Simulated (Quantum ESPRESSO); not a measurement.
# GaAs (F-43m): functionals and potentials for phonons, part 3 of 6

How much do the vibrations of GaAs (F-43m) move from one level of theory to another?

Quantum ESPRESSO 7.5; DFT LDA, scalar-relativistic, plane waves, PseudoDojo norm-conserving pseudopotentials.

So far, highest optical zone-centre mode (no LO-TO term) (cm⁻¹): step 7 (modes with the sum rule) 269.

### 10. Self-consistent run for the response, PBE, PseudoDojo NC

Level of this step: DFT PBE, scalar-relativistic, plane waves, PseudoDojo norm-conserving pseudopotentials (Quantum ESPRESSO).

Contents of scf.in:

```
&control
   calculation = 'scf'
   prefix = 'x'
   outdir = './tmp'
   pseudo_dir = './pseudo'
   tprnfor = .true.
   tstress = .true.
/
&system
   ibrav = 2
   celldm(1) = 10.85898206
   nat = 2
   ntyp = 2
   ecutwfc = 84.0
   occupations = 'fixed'
   nbnd = 16
/
&electrons
   conv_thr = 1.0d-12
   mixing_beta = 0.7
   electron_maxstep = 100
/
ATOMIC_SPECIES
 Ga     69.7230  Ga.upf
 As     74.9216  As.upf
ATOMIC_POSITIONS crystal
 Ga     0.000000000   0.000000000   0.000000000
 As     0.250000000   0.250000000   0.250000000
K_POINTS automatic
 8 8 8 0 0 0
```

On the command line:

```bash
$ OMP_NUM_THREADS=1 mpirun -n 4 pw.x -nk 4 -in scf.in > scf.out
```

The program printed:

```text
[banners, grids, parts of the stress and lines that vanish by symmetry left out]
[banner, memory and clock lines left out]
Program PWSCF v.7.5

[...]
kinetic-energy cutoff     =      84.0000  Ry
     charge density cutoff     =     336.0000  Ry
     scf convergence threshold =      1.0E-12
[...]
Exchange-correlation= PBE
                           (   1   4   3   4   0   0   0)
[...]
24 Sym. Ops. (no inversion) found
[...]
number of k points=    29
[...]
End of self-consistent calculation
[...]
highest occupied, lowest unoccupied level (ev):     8.1246    8.2801
!    total energy              =    -365.13066289 Ry
[...]
convergence has been achieved in  11 iterations
[...]
atom    1 type  1   force =     0.00000000    0.00000000    0.00000000
     atom    2 type  2   force =     0.00000000   -0.00000000    0.00000000
     Total force =     0.000000     Total SCF correction =     0.000000
[...]
total   stress  (Ry/bohr**3)                   (kbar)     P=        0.22
[...]
XML data file, charge density, pseudopotentials, collected wavefunctions
```

Run time: 13 s. Hardware: 4 MPI ranks of Arm Neoverse V1, shared host.

Read from the output:

```
pressure          : 0.02200 GPa
gap on the k-mesh : 0.1555 eV
```

### 11. Zone-centre response, PBE, PseudoDojo NC

It starts from a fresh copy of the ground state of step 10.

Contents of ph.in:

```
phonons
&inputph
   prefix = 'x'
   outdir = './tmp'
   fildyn = 'g.dyn'
   tr2_ph = 1.0d-18
   epsil = .true.
/
0.000000000000 0.000000000000 0.000000000000
```

On the command line:

```bash
$ OMP_NUM_THREADS=1 mpirun -n 4 ph.x -nk 4 -in ph.in > ph.out
```

The program printed:

```text
[banners, grids, parts of the stress and lines that vanish by symmetry left out]
[banner, memory and clock lines left out]
Program PHONON v.7.5

[...]
Exchange-correlation= PBE
                           (   1   4   3   4   0   0   0)
[...]
kinetic-energy cut-off    =      84.0000  Ry
     charge density cut-off    =     336.0000  Ry
     convergence threshold     =      1.0E-18
[...]
Exchange-correlation= PBE
                           (   1   4   3   4   0   0   0)
[...]
q = (   0.0000000   0.0000000   0.0000000 )
     25 Sym.Ops. (with q -> -q+G )
     G cutoff = 1003.5933  (  33319 G-vectors)     FFT grid: ( 45, 45, 45)
     number of k points=    29
[...]
Mode symmetry, T_d (-43m)  point group:
[...]
Dielectric constant
[...]
End of electric fields calculation
          Dielectric constant in cartesian axis
          (     520.886752955       0.000000000       0.000000000 )
[...]
Ey  (        0.00000        2.78056       -0.00000 )
      Ez  (        0.00000       -0.00000        2.78056 )
           atom    2  As    Mean Z*:       -3.33196
      Ex  (       -3.33196       -0.00000        0.00000 )
      Ey  (        0.00000       -3.33196        0.00000 )
      Ez  (        0.00000        0.00000       -3.33196 )
          Effective charges Sum: Mean:       -0.55140
[...]
Effective charges (d Force / dE) in cartesian axis with asr applied:
           atom    1  Ga    Mean Z*:        3.05626
[...]
atom    2  As    Mean Z*:       -3.05626
[...]
q = (    0.000000000   0.000000000   0.000000000 )
[...]
freq (    1) =       0.048000 [THz] =       1.601106 [cm-1]
     freq (    2) =       0.048000 [THz] =       1.601106 [cm-1]
     freq (    3) =       0.048000 [THz] =       1.601106 [cm-1]
     freq (    4) =       7.578011 [THz] =     252.775233 [cm-1]
     freq (    5) =       7.578011 [THz] =     252.775233 [cm-1]
     freq (    6) =       7.578011 [THz] =     252.775233 [cm-1]
[...]
Mode symmetry, T_d (-43m)  point group:
     freq (   1-   3) =          1.6  [cm-1]   --> T_2  G_15 P_4   I+R
     freq (   4-   6) =        252.8  [cm-1]   --> T_2  G_15 P_4   I+R
```

The job ended after 6.8 min (4 MPI ranks; 27 min of CPU time).

This step gave:

* miss of the charge sum rule: 0.5514 e
* largest acoustic frequency at the zone centre before the sum rule: 1.6 cm⁻¹
* highest optical zone-centre mode (no LO-TO term): 252.8 cm⁻¹
* lowest optical zone-centre mode: 252.8 cm⁻¹
* mean high-frequency dielectric constant: 520.9
* largest Born charge in size (third of the trace): 3.332 e

Born charge (rows field, columns displacement), before the sum rule (e), principal values of the symmetric part by kind of site:

| atom | atoms with these values | low | middle | high | mean |
| --- | --- | --- | --- | --- | --- |
| Ga1 | 1 | 2.78 | 2.78 | 2.78 | 2.78 |
| As2 | 1 | -3.33 | -3.33 | -3.33 | -3.33 |

In full for Ga1:

```
2.78 0.00 0.00
0.00 2.78 0.00
0.00 0.00 2.78
```

The acoustic modes at Γ come out as far as 1.6 cm⁻¹ from zero, where they should vanish, a small numerical error; the Born charges miss their sum rule by 0.55 e, too much: mesh or cutoff is short for the field response.

### 12. Zone-centre analysis, PBE, PseudoDojo NC

Contents of dynmat.in:

```
&input
   fildyn = 'g.dyn'
   asr = 'simple'
   fileig = 'dynmat.eig'
   lperm = .true.
/
```

On the command line:

```bash
$ dynmat.x -in dynmat.in > dynmat.out
```

The program printed:

```text
[banners, grids, parts of the stress and lines that vanish by symmetry left out]
[banner, memory and clock lines left out]
Program DYNMAT v.7.5

     Reading Dynamical Matrix from file g.dyn
     ...Force constants read
     ...epsilon and Z* read
     A direction for q was not specified:TO-LO splitting will be absent

     Polarizability (A^3 units)
     multiply by 0.005737 for Clausius-Mossotti correction
      1962.499915    0.000000   -0.000000
         0.000000 1962.499915   -0.000000
[...]
IR activities are in (D/A)^2/amu units

# mode   [cm-1]    [THz]      IR
    1     -0.00   -0.0000    0.0000
    2     -0.00   -0.0000    0.0000
    3     -0.00   -0.0000    0.0000
    4    252.77    7.5778    5.9672
    5    252.77    7.5778    5.9672
    6    252.77    7.5778    5.9672

Electronic dielectric permittivity tensor (relative, adimensional)
[...]
... with zone-center polar mode contributions
[...]
-0.000000  525.085907   -0.000000
        -0.000000   -0.000000  525.085907
```

Run time: 0.45 s. Hardware: 1 thread.

Read from the output:

- mean static dielectric constant: 525.1

Unit eigenvectors of the mass-weighted matrix after the sum rule; no LO-TO term. Modes at Γ, with each element's share of the kinetic energy:

| mode | frequency (cm⁻¹) | symmetry | Ga % | As % |
| --- | --- | --- | --- | --- |
| 1 | 0.0 | acoustic | 48 | 52 |
| 2 | 0.0 | acoustic | 48 | 52 |
| 3 | 0.0 | acoustic | 48 | 52 |
| 4 | 252.8 | T2 | 52 | 48 |
| 5 | 252.8 | T2 | 52 | 48 |
| 6 | 252.8 | T2 | 52 | 48 |

With PBE and PseudoDojo NC the highest optical mode lies at 253 cm⁻¹, -6.2 % from the first level, in a cell 8.0 % larger.

### 13. Check by a frozen phonon, PBE, PseudoDojo NC

The atoms are moved along one mode, by 0.015 Å at most in any Cartesian component, and the restoring forces give its frequency without the response code: a check of the response kernel of this functional.

Contents of frozen.in:

```
&control
   calculation = 'scf'
   prefix = 'x'
   outdir = './tmp'
   pseudo_dir = './pseudo'
   tprnfor = .true.
/
&system
   ibrav = 2
   celldm(1) = 10.85898206
   nat = 2
   ntyp = 2
   ecutwfc = 84.0
   occupations = 'fixed'
   nbnd = 16
/
&electrons
   conv_thr = 1.0d-11
   mixing_beta = 0.7
   electron_maxstep = 100
/
ATOMIC_SPECIES
 Ga     69.7230  Ga.upf
 As     74.9216  As.upf
ATOMIC_POSITIONS crystal
 Ga    -0.002610364   0.002610364   0.002610364
 As     0.252429300   0.247570700   0.247570700
K_POINTS automatic
 8 8 8 0 0 0
```

On the command line:

```bash
$ OMP_NUM_THREADS=1 mpirun -n 4 pw.x -nk 4 -in frozen.in > frozen.out
```

The program printed:

```text
[banners, grids, parts of the stress and lines that vanish by symmetry left out]
[banner, memory and clock lines left out]
Program PWSCF v.7.5

     G-vector sticks info

     bravais-lattice index     =            2
     lattice parameter (alat)  =      10.8590  a.u.
     unit-cell volume          =     320.1160 (a.u.)^3
     number of atoms/cell      =            2
     number of atomic types    =            2
     number of electrons       =        28.00
     number of Kohn-Sham states=           16
     kinetic-energy cutoff     =      84.0000  Ry
     charge density cutoff     =     336.0000  Ry
     scf convergence threshold =      1.0E-11
     mixing beta               =       0.7000
     number of iterations used =            8  plain     mixing
     Exchange-correlation= PBE
                           (   1   4   3   4   0   0   0)

     celldm(1)=  10.858982  celldm(2)=   0.000000  celldm(3)=   0.000000
     celldm(4)=   0.000000  celldm(5)=   0.000000  celldm(6)=   0.000000

     crystal axes: (cart. coord. in units of alat)
               a(1) = (  -0.500000   0.000000   0.500000 )
               a(2) = (   0.000000   0.500000   0.500000 )
               a(3) = (  -0.500000   0.500000   0.000000 )

     reciprocal axes: (cart. coord. in units 2 pi/alat)
               b(1) = ( -1.000000 -1.000000  1.000000 )
               b(2) = (  1.000000  1.000000  1.000000 )
               b(3) = ( -1.000000  1.000000 -1.000000 )

     PseudoPot. # 1 for Ga read from file:
     ./pseudo/Ga.upf
     Pseudo is Norm-conserving + core correction, Zval = 13.0
     Using radial grid of 1902 points,  6 beta functions with:
                l(1) =   0
                l(2) =   0
                l(3) =   1
                l(4) =   1
                l(5) =   2
                l(6) =   2

     PseudoPot. # 2 for As read from file:
     ./pseudo/As.upf
     Pseudo is Norm-conserving + core correction, Zval = 15.0
     Using radial grid of 1358 points,  6 beta functions with:
                l(1) =   0
                l(2) =   0
                l(3) =   1
                l(4) =   1
                l(5) =   2
                l(6) =   2

     atomic species   valence    mass     pseudopotential
     Ga               13.00    69.72300     Ga( 1.00)
     As               15.00    74.92160     As( 1.00)

      4 Sym. Ops. (no inversion) found

   Cartesian axes

     site n.     atom                  positions (alat units)
         1        Ga     tau(   1) = (   0.0000000   0.0026104   0.0000000  )
         2        As     tau(   2) = (  -0.2500000   0.2475707   0.2500000  )

     number of k points=    95
                       cart. coord. in units 2pi/alat
        k(    1) = (   0.0000000   0.0000000   0.0000000), wk =   0.0039062
        k(    2) = (  -0.1250000   0.1250000  -0.1250000), wk =   0.0156250
        k(    3) = (  -0.2500000   0.2500000  -0.2500000), wk =   0.0156250
        [... further k-points left out ...]

     Dense  grid:    33319 G-vectors     FFT dimensions: (  45,  45,  45)

     Initial potential from superposition of free atoms

     starting charge      27.9971, renormalised to      28.0000
     Starting wfcs are   18 randomized atomic wfcs

     per-process dynamical memory:    50.3 Mb

     Self-consistent Calculation

     iteration #  1     ecut=    84.00 Ry     beta= 0.70
     Davidson diagonalization with overlap
     ethr =  1.00E-02,  avg # of iterations =  3.5

     Threshold (ethr) on eigenvalues was too large:
     Diagonalizing with lowered threshold

     Davidson diagonalization with overlap
     ethr =  1.64E-04,  avg # of iterations =  2.8

     total energy              =    -365.12018726 Ry
     estimated scf accuracy    <       0.04664333 Ry

     iteration #  2     ecut=    84.00 Ry     beta= 0.70
     Davidson diagonalization with overlap
     ethr =  1.67E-04,  avg # of iterations =  2.4

     total energy              =    -365.12843635 Ry
     estimated scf accuracy    <       0.00867883 Ry

     iteration #  3     ecut=    84.00 Ry     beta= 0.70
     Davidson diagonalization with overlap
     ethr =  3.10E-05,  avg # of iterations =  2.4

     total energy              =    -365.13035572 Ry
     estimated scf accuracy    <       0.00042168 Ry

     iteration #  4     ecut=    84.00 Ry     beta= 0.70
     Davidson diagonalization with overlap
     ethr =  1.51E-06,  avg # of iterations =  4.4

     total energy              =    -365.13039594 Ry
     estimated scf accuracy    <       0.00001901 Ry

     iteration #  5     ecut=    84.00 Ry     beta= 0.70
     Davidson diagonalization with overlap
     ethr =  6.79E-08,  avg # of iterations =  2.7

     total energy              =    -365.13040128 Ry
     estimated scf accuracy    <       0.00000053 Ry

     iteration #  6     ecut=    84.00 Ry     beta= 0.70
     Davidson diagonalization with overlap
     ethr =  1.89E-09,  avg # of iterations =  3.1

     total energy              =    -365.13040141 Ry
     estimated scf accuracy    <       0.00000010 Ry

     iteration #  7     ecut=    84.00 Ry     beta= 0.70
     Davidson diagonalization with overlap
     ethr =  3.72E-10,  avg # of iterations =  2.1

     total energy              =    -365.13040144 Ry
     estimated scf accuracy    <          1.9E-09 Ry

     iteration #  8     ecut=    84.00 Ry     beta= 0.70
     Davidson diagonalization with overlap
     ethr =  6.81E-12,  avg # of iterations =  4.8

     total energy              =    -365.13040144 Ry
     estimated scf accuracy    <          1.3E-09 Ry

     iteration #  9     ecut=    84.00 Ry     beta= 0.70
     Davidson diagonalization with overlap
     ethr =  4.47E-12,  avg # of iterations =  2.0

     total energy              =    -365.13040144 Ry
     estimated scf accuracy    <          1.5E-10 Ry

     iteration # 10     ecut=    84.00 Ry     beta= 0.70
     Davidson diagonalization with overlap
     ethr =  5.32E-13,  avg # of iterations =  3.5

     total energy              =    -365.13040144 Ry
     estimated scf accuracy    <          2.1E-11 Ry

     iteration # 11     ecut=    84.00 Ry     beta= 0.70
     Davidson diagonalization with overlap
     ethr =  1.00E-13,  avg # of iterations =  2.0

     End of self-consistent calculation

          k = 0.0000 0.0000 0.0000 (  4111 PWs)   bands (ev):

   -27.0337 -27.0316 -27.0259 -27.0223 -27.0205  -6.6151  -6.6110  -6.6050
    -6.5443  -6.5440  -4.2637   8.0376   8.1258   8.2080   8.2805  11.7969

          k =-0.1250 0.1250-0.1250 (  4165 PWs)   bands (ev):

   -27.0336 -27.0316 -27.0259 -27.0223 -27.0204  -6.6188  -6.6121  -6.6052
    -6.5444  -6.5440  -4.0952   6.1713   7.8262   7.9412   9.4735  12.1296

     [... levels at further k-points left out ...]

     highest occupied, lowest unoccupied level (ev):     8.2080    8.2805

!    total energy              =    -365.13040144 Ry
     estimated scf accuracy    <          2.5E-12 Ry

     The total energy is the sum of the following terms:
     one-electron contribution =    -197.29717420 Ry
     hartree contribution      =     116.70955108 Ry
     xc contribution           =     -89.39486148 Ry
     ewald contribution        =    -195.14791684 Ry

     convergence has been achieved in  11 iterations

     Forces acting on atoms (cartesian axes, Ry/au):

     atom    1 type  1   force =     0.00000000   -0.00955147    0.00000000
     atom    2 type  2   force =     0.00000000    0.00955147    0.00000000

     Total force =     0.013508     Total SCF correction =     0.000001

     XML data file, charge density, pseudopotentials, collected wavefunctions
```

Elapsed: 36 s, on 4 MPI ranks; 2.4 min of CPU time.

Read from the output:

- gap on the k-mesh: 0.07250 eV
- frequency from the forces: 252.7 cm⁻¹
- frequency from linear response: 252.8 cm⁻¹

The forces give 252.7 cm⁻¹ against 252.8 cm⁻¹ from linear response after the sum rule.

### 14. Relaxation, PBE+D3(BJ), GBRV ultrasoft

The potential files change with the level, under the same file names as before.

This step: DFT PBE+D3(BJ), scalar-relativistic, plane waves, GBRV ultrasoft pseudopotentials (Quantum ESPRESSO 7.5).

Contents of relax.in:

```
&control
   calculation = 'vc-relax'
   prefix = 'x'
   outdir = './tmp'
   pseudo_dir = './pseudo'
   tprnfor = .true.
   tstress = .true.
   forc_conv_thr = 2.0d-05
   etot_conv_thr = 1.0d-07
   nstep = 40
/
&system
   ibrav = 2
   celldm(1) = 10.58355718
   nat = 2
   ntyp = 2
   ecutwfc = 54
   ecutrho = 324.0
   occupations = 'fixed'
   nbnd = 14
   vdw_corr = 'grimme-d3'
   dftd3_version = 4
   dftd3_threebody = .false.
/
&electrons
   conv_thr = 1.0d-11
   mixing_beta = 0.7
   electron_maxstep = 100
/
&ions
/
&cell
   press_conv_thr = 0.2
/
ATOMIC_SPECIES
 Ga     69.7230  Ga.upf
 As     74.9216  As.upf
ATOMIC_POSITIONS crystal
 Ga     0.000000000   0.000000000   0.000000000
 As     0.250000000   0.250000000   0.250000000
K_POINTS automatic
 6 6 6 0 0 0
```

On the command line:

```bash
$ OMP_NUM_THREADS=1 mpirun -n 4 pw.x -nk 4 -in relax.in > relax.out
```

The program printed:

```text
[banners, grids, parts of the stress and lines that vanish by symmetry left out]
[banner, memory and clock lines left out]
Program PWSCF v.7.5

[...]
kinetic-energy cutoff     =      54.0000  Ry
     charge density cutoff     =     324.0000  Ry
     scf convergence threshold =      1.0E-11
[...]
energy convergence thresh.=      1.0E-07
     force convergence thresh. =      2.0E-05
     press convergence thresh. =      2.0E-01
     Exchange-correlation= SLA  PW   PBE  PBE
                           (   1   4   3   4   0   0   0)
[...]
24 Sym. Ops. (no inversion) found
[...]
number of k points=    16
[...]
End of self-consistent calculation
[...]
highest occupied, lowest unoccupied level (ev):     7.6617    8.3999
!    total energy              =    -455.71037264 Ry
[...]
convergence has been achieved in  14 iterations
[...]
charge density cutoff     =     324.0000  Ry
     scf convergence threshold =      1.0E-13
[...]
press convergence thresh. =      2.0E-01
     Exchange-correlation= SLA  PW   PBE  PBE
                           (   1   4   3   4   0   0   0)
[...]
24 Sym. Ops. (no inversion) found
[...]
number of k points=    16
[...]
c_bands:  1 eigenvalues not converged
[...]
End of self-consistent calculation
[...]
highest occupied, lowest unoccupied level (ev):     7.1159    7.5318
!    total energy              =    -455.71179536 Ry
[...]
convergence has been achieved in  20 iterations
[...]
atom    1 type  1   force =     0.00000000    0.00000000    0.00000000
     atom    2 type  2   force =     0.00000000   -0.00000000   -0.00000000
     Total force =     0.000000     Total SCF correction =     0.000000
[...]
total   stress  (Ry/bohr**3)                   (kbar)     P=        0.20
[...]
XML data file, charge density, pseudopotentials, collected wavefunctions
```

Elapsed: 26 s, on 4 MPI ranks.

Relaxation path:

| step | energy less that of the first step (eV) | largest force (eV/Å) | pressure (GPa) | volume (Å³) |
| --- | --- | --- | --- | --- |
| 1 | 0.0000 | 0.0000 | 3.23 | 43.92 |
| 2 | -0.0116 | 0.0000 | 1.91 | 44.65 |
| 3 | -0.0179 | 0.0000 | 0.57 | 45.46 |
| 4 | -0.0185 | 0.0000 | 0.03 | 45.81 |
| 5 | -0.0185 | 0.0000 | 0.00 | 45.83 |
| 6 | -0.0194 | 0.0000 | 0.02 | 45.83 |

| conventional cell, symmetrised | before | after | change |
| --- | --- | --- | --- |
| a (Å) | 5.601 | 5.681 | +1.4 % |
| b (Å) | 5.601 | 5.681 | +1.4 % |
| c (Å) | 5.601 | 5.681 | +1.4 % |
| volume (Å³/atom) | 21.96 | 22.91 | +4.3 % |

The relaxed structure:

```
Ga As
1.0
    -2.84026    0.00000    2.84026
     0.00000    2.84026    2.84026
    -2.84026    2.84026    0.00000
Ga As
1 1
Direct
  0.00000 0.00000 0.00000
  0.25000 0.25000 0.25000
```

This step gave:

```yaml
volume_per_atom: 22.91 Å³
pressure: 0.02 GPa
gap_on_the_k_mesh: 0.4159 eV
```

The volume changes by +4.3 % from the cell with which this run began.

### 15. Self-consistent run for the response, PBE+D3(BJ), GBRV ultrasoft

Edit scf.in of step 10 so:

```diff
@@ -10,8 +10,12 @@
    ibrav = 2
-   celldm(1) = 10.85898206
+   celldm(1) = 10.73461945
    nat = 2
    ntyp = 2
-   ecutwfc = 84.0
+   ecutwfc = 45.0
+   ecutrho = 270.0
    occupations = 'fixed'
-   nbnd = 16
+   nbnd = 14
+   vdw_corr = 'grimme-d3'
+   dftd3_version = 4
+   dftd3_threebody = .false.
 /
```

On the command line:

```bash
$ OMP_NUM_THREADS=1 mpirun -n 4 pw.x -nk 4 -in scf.in > scf.out
```

The program printed:

```text
[banners, grids, parts of the stress and lines that vanish by symmetry left out]
[banner, memory and clock lines left out]
Program PWSCF v.7.5

[...]
kinetic-energy cutoff     =      45.0000  Ry
     charge density cutoff     =     270.0000  Ry
     scf convergence threshold =      1.0E-12
[...]
Exchange-correlation= SLA  PW   PBE  PBE
                           (   1   4   3   4   0   0   0)
[...]
24 Sym. Ops. (no inversion) found
[...]
number of k points=    29
[...]
End of self-consistent calculation
[...]
highest occupied, lowest unoccupied level (ev):     7.1089    7.5264
!    total energy              =    -455.71204917 Ry
[...]
convergence has been achieved in  18 iterations
[...]
atom    1 type  1   force =     0.00000000    0.00000000   -0.00000000
     atom    2 type  2   force =     0.00000000    0.00000000    0.00000000
     Total force =     0.000000     Total SCF correction =     0.000000
[...]
total   stress  (Ry/bohr**3)                   (kbar)     P=       -3.22
[...]
XML data file, charge density, pseudopotentials, collected wavefunctions
```

Run time: 9.4 s. Hardware: 4 MPI ranks.

Numbers from this step:

```yaml
pressure: -0.322 GPa
gap_on_the_k_mesh: 0.4175 eV
```

(Part 3 of 6 ends here.)

[Host names and launcher messages were left out of these logs when they were recorded.]

[Logs are printed without paths, hosts, clocks, repeated set-up lines and the standing remarks that a program may print on its own settings, such as how far it seeks lower states.]

[Hosts, paths, dates, database ids (printed as entryN), source tags and the programs' standing remarks are cut or masked in the printed files.]
